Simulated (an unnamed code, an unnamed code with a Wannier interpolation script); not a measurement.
# SnSe (Pnma): what limits a Wannier interpolation of GW, part 2 of 2

How do the Wannier model and the GW settings move the interpolated bands of SnSe (Pnma)?

unnamed code; maximally localised Wannier functions, LDA, plane waves, PAW. Known limits of the many-body steps: not at the basis limit; no spin-orbit coupling; coarse k mesh.

So far. Step 3 (Wannier model on 2×4×4): Near the gap the model misses directly solved bands by 20.3 meV r.m.s. and by 169 meV at most in the window tested. This tests the starting bands, not the corrections carried with them.

The database entry behind the starting cell differs from later determinations by our own check (an axis about 0.9 % long against later determinations), so it need not match the best structure at ambient conditions.

### Step 4. A faulty Wannier input

input.yaml

```yaml
crystal:
  lattice:
    - [11.42, 0.0, 0.0]
    - [0.0, 4.19, 0.0]
    - [0.0, 0.0, 4.46]
  atoms:
    - { symbol: Sn, position: [0.123, 0.25, 0.091] }
    - { symbol: Sn, position: [0.377, 0.75, 0.591] }
    - { symbol: Sn, position: [0.623, 0.25, 0.409] }
    - { symbol: Sn, position: [0.877, 0.75, 0.909] }
    - { symbol: Se, position: [0.357, 0.25, 0.016] }
    - { symbol: Se, position: [0.143, 0.75, 0.516] }
    - { symbol: Se, position: [0.857, 0.25, 0.484] }
    - { symbol: Se, position: [0.643, 0.75, 0.984] }
kpoints:
  mp_grid: { grid: [2, 4, 4] }
hamiltonian:
  xc: lda
scf:
  occupations: { method: fixed }
  n_extra_bands: 113
output:
  wannier:
    kmesh: [2, 4, 4]
    projections: [{ species: Sn, l: p, shell: 5 }]
    minimise: true
    write_hr: true
    seedname: w
    conv_tol: 1.0e-07
    max_iter: 4000
    disentanglement:
      window: [0.37, 15.99]
      frozen_window: [0.37, 11.5]
      conv_tol: 1.0e-08
```

Started as:

```bash
dft run input.yaml --threads 3 --pin off --max-ram 92160MiB --backend cuda --events-out ev --progress --plain --runs-dir out --devices 1 --max-vram 13GiB  # rebuilt from the run's record
```

Numbers of over 12 decimals in the logs are rounded to 6 here.

The log of the run:

```text
scf.n_extra_bands = 113 over 60 filled bands (N_el = 120.0): the run solves 173 bands
GPUs: using 1 of 1 available (devices: 1).
Engine: dft, x86_64-unknown-linux-gnu
Pseudopotentials: kind: paw
Pseudopotential: Sn, paw, valence charge 14, recommended cutoff 420 eV (normal), Sn.paw
Pseudopotential: Se, paw, valence charge 16, recommended cutoff 420 eV (normal), Se.paw
Functional definition: SPW92
  exchange = slater_x
  correlation = pw_c
device memory: the entry about to start is reckoned to put 5.2 GiB on a device that reports 53.4 GiB free (of which the cap on the GPU budget leaves the run 13.0 GiB)
GPU FFT provider: cuFFT
GPU libraries: cuBLAS 13.8.2, cuFFT 12.4.0, cuSOLVER 12.3.4
Crystal: 8 atoms, lattice volume = 213.410 Å³
Basis set: ecut = 420 eV, 4163 PW (Γ)
Bands: 173, of which v1, the nominal top of the filled ones, is band 60 counted from 1 (59 counted from 0)
Symmetry: 8 space group operations
Space group: Pnma (ITA 62), of the structure as read, at distance tolerance 6.0e-5 Å
k-points: 18 of 32
Non-local potential: Sn, projectors of the file, l = 0: 2, l = 1: 2, l = 2: 2, l = 3: 2
Non-local potential: Se, projectors of the file, l = 0: 2, l = 1: 2, l = 2: 3, l = 3: 1
PAW form: soft (Blöchl's): semilocal exchange-correlation on the pseudo side does not see the compensation charge
PAW frozen core: Sn, regenerated for the run's functional, and the local potential with it (the file was generated under x = pbe(κ = 0.804, μ = 0.219515), c = pbe(β = 0.066725))
[...]
NSCF: frozen V_eff on 20 k-points
the Wannier pass solved 20 of the 32 points of its mesh, and has the states at the others by symmetry: states obtained by the crystal's operations at points that were solved too leave a residual of 3.92e-13 eV (read by the count's bands and the next), within 1.67e-5 eV
SCF converged after 7 iterations
Free energy (F): -45054.537011 eV
Harris-Foulkes:  -45054.537011 eV  (|F-HF|=1.06e-8)
Internal energy: -45054.537011 eV  (E = F + TS)
E sigma→0 (E₀):  -45054.537011 eV
Fermi energy:    8.360264 eV
--- Per-component energies (eV) ---
  E_band       = -1920.997646
  E_kinetic    = 1222.715148
  E_local      = -13336.103998  (includes V_loc(G=0)·N_el)
  E_nonlocal   = -2470.023678
  E_hartree    = 7001.137385
  E_xc         = -1933.044910
  E_vxc        = -790.687176  (∫ρ·V_xc dr)
  E_paw        = -23276.622810  (= ΣΔE_a)
  E_vpaw       = -549.166279  (= ΣTr[D̂ρ^β])
  E_aug_tail   = -0.002383  (compensation charges beyond the density's cutoff)
  E_ewald      = -12273.160808
  E_core_change = 10.569042  (= ΣΔE_core)
  E_smearing   = -0.000000  (= −TS)
  E_closure    = -0.000000  (closes the sum)
  Σ components = -45054.537011   (vs F -45054.537011, Δ=0.00e0)
--- Band table (eV; the first three rows and the last of 18) ---
  k-point 0: bands = [... 56 lower, 7.1859, 7.4843, 7.9244, 8.1353, 9.4266, 11.5923, 11.7052, 11.7430, ... 109 higher]
  k-point 1: bands = [... 56 lower, 7.4575, 7.5936, 8.0601, 8.3603, 9.7436, 10.0552, 10.7475, 10.7510, ... 109 higher]
  k-point 2: bands = [... 56 lower, 7.8779, 7.8779, 8.3369, 8.3369, 9.8845, 9.8845, 10.2340, 10.2340, ... 109 higher]
  k-point 17: bands = [... 56 lower, 7.1694, 7.1694, 7.1694, 7.1694, 11.2693, 11.2693, 11.2693, 11.2693, ... 109 higher]
WARN: one of the run's output files is refused, and neither it nor the files that depend on it are written in full: <dir> frozen window holds 17 > num_wann = 12 bands at ik = 0 (ik counts from 0, the k-points of the .win, .mmn and .eig files from 1)
```

Run time: 11 s. Hardware: 1 × NVIDIA H100 80GB HBM3 (shared by 6 runs) with 3 threads of AMD EPYC 7R13 (Zen 3), shared host; peak memory 1.1 GiB.

The run ended with an error after its SCF cycle had converged; no result of it is taken.

The fault put into this input: trial orbitals that do not span the target bands.

### Step 5. G0W0: 2×4×4 mesh, 718 empty bands, screening to 130 eV

Now the one-shot GW correction: screening in the RPA, then the self-energy of the levels asked for.

This step: G0W0 on LDA, plane waves, PAW.

input.yaml, the sections that differ from step 4:

```yaml
scf:
  occupations: { method: fixed }
gw:
  n_empty_bands: 718
  ecut_chi: 130.0
  qp_bands: [v16, c8]
  screening: { model: contour_deformation }
# crystal, kpoints, hamiltonian: as in step 4
# output: removed
```

The log of the run:

```text
GPUs: using 1 of 1 available (devices: 1).
[...]
GPU FFT provider: cuFFT
GPU libraries: cuBLAS 13.8.2, cuFFT 12.4.0, cuSOLVER 12.3.4
Crystal: 8 atoms, lattice volume = 213.410 Å³
Basis set: ecut = 420 eV, 4163 PW (Γ)
Bands: 72, of which v1, the nominal top of the filled ones, is band 60 counted from 1 (59 counted from 0)
Symmetry: 8 space group operations
[...]
k-points: 18 of 32
[...]
0    52      5.3733   -16.1184     2.5392   -13.3272  0.6938     5.1204     5.1213  root
[...]
17    65     13.3470    -9.3832    -5.0146   -14.6793  0.7191    13.6275    13.6286  root
    17    66     13.3470    -9.3832    -5.0146   -14.6793  0.7191    13.6275    13.6286  root
    17    67     13.3470    -9.3832    -5.0146   -14.6793  0.7191    13.6275    13.6286  root
    17    68     13.3470    -9.3832    -5.0146   -14.6793  0.7191    13.6275    13.6286  root
[key lines of the parts left out:]
SCF converged after 7 iterations
Free energy (F): -45054.537011 eV
Fermi energy:    8.360270 eV
```

Elapsed: 2 min, on 1 × NVIDIA H100 80GB HBM3 (shared by 6 runs) with 3 threads; peak memory 2.7 GiB.

The G0W0 gap on the mesh is 1.399 eV.

### Step 6. G0W0: 2×4×4 mesh, 333 empty bands, screening to 78 eV, plasmon pole

Edit input.yaml of step 5 so:

```diff
@@ -21,5 +21,5 @@
 gw:
-  n_empty_bands: 718
-  ecut_chi: 130.0
+  n_empty_bands: 333
+  ecut_chi: 78
   qp_bands: [v16, c8]
-  screening: { model: contour_deformation }
+  screening: { model: godby_needs }
```

The log of the run:

```text
GPUs: using 1 of 1 available (devices: 1).
[...]
GPU FFT provider: cuFFT
GPU libraries: cuBLAS 13.8.2, cuFFT 12.4.0, cuSOLVER 12.3.4
Crystal: 8 atoms, lattice volume = 213.410 Å³
Basis set: ecut = 420 eV, 4163 PW (Γ)
Bands: 72, of which v1, the nominal top of the filled ones, is band 60 counted from 1 (59 counted from 0)
Symmetry: 8 space group operations
[...]
k-points: 18 of 32
[...]
0    52      5.3733   -16.1184     2.5822   -13.3272  0.7600     5.1651     5.1643  root
[...]
17    65     13.3470    -9.3832    -4.6505   -14.6793  0.7762    13.9950    13.9926  root
    17    66     13.3470    -9.3832    -4.6505   -14.6793  0.7762    13.9950    13.9926  root
    17    67     13.3470    -9.3832    -4.6505   -14.6793  0.7762    13.9950    13.9926  root
    17    68     13.3470    -9.3832    -4.6505   -14.6793  0.7762    13.9950    13.9926  root
[key lines of the parts left out:]
SCF converged after 7 iterations
Free energy (F): -45054.537011 eV
Fermi energy:    8.360270 eV
```

It took 2 min on 1 × NVIDIA H100 80GB HBM3 (shared by 6 runs) with 3 threads; peak memory 2.3 GiB.

The G0W0 gap on the mesh is 1.276 eV.

### Step 7. Interpolated results

Times are wall times on 1 × NVIDIA H100 80GB HBM3 (shared by 6 runs) with 3 threads of AMD EPYC 7R13 (Zen 3), shared host, good to a factor of about two.

```csv
GW mesh,empty bands,cutoff (eV),frequency,gap on mesh (eV),gap over zone (eV),direct gap (eV),valence width (eV),GW time
2×4×4,718,130,contour deformation,1.399,0.600,0.840,8.328,2 min
2×4×4,333,78,plasmon pole,1.276,0.561,0.758,8.571,2 min
```

### Step 8. What came out

```json
{"2×4×4 mesh, 718 empty bands, screening to 130 eV": "0.60 eV", "2×4×4 mesh, 333 empty bands, screening to 78 eV, plasmon pole": "0.56 eV"}
```

**Reading.** The largest change, −0.04 eV in the gap over the zone, comes with 2×4×4 mesh, 333 empty bands, screening to 78 eV, plasmon pole. The first run is a reference, not a converged one, and where a row moves several settings no single cause can be named. Coarser Wannier mesh (2×4×4): the miss near the gap goes from under 1 (the model on 4×8×8) to 20 meV and the total spread from 75.0 to 67.4 Å². With 2×4×4 mesh, 333 empty bands, screening to 78 eV, plasmon pole the gap over the zone moves by −0.04 eV and that on the mesh by −0.12 eV. Gaps over the zone and on the mesh differ where an edge lies off the mesh, or where a GW run starts from another density: the starting gap over the zone is 0.464 eV, on the GW meshes it is 1.066 eV. The 2×4×4 mesh is coarse for this cell (its supercell is 17 Å along the shortest edge). The RPA ε∞ on it, from the LDA start, is 15.61, 16.89 and 22.68; such meshes misread the long-range screening, most where the gap is narrow. The many-body steps are scalar-relativistic: spin-orbit coupling is not in them.

[Paths, hosts, dates, memory and timing lines, banners, echoed tables and standing remarks are left out of the program output.]

[Logs are printed without paths, hosts, clocks, repeated set-up lines and the standing remarks that a program may print on its own settings, such as how far it seeks lower states.]

[Runs of the session that timed out or met a known fault of the program may be left out.]

[Hosts, paths, dates, database ids (printed as entryN), source tags and the programs' standing remarks are cut or masked in the printed files.]
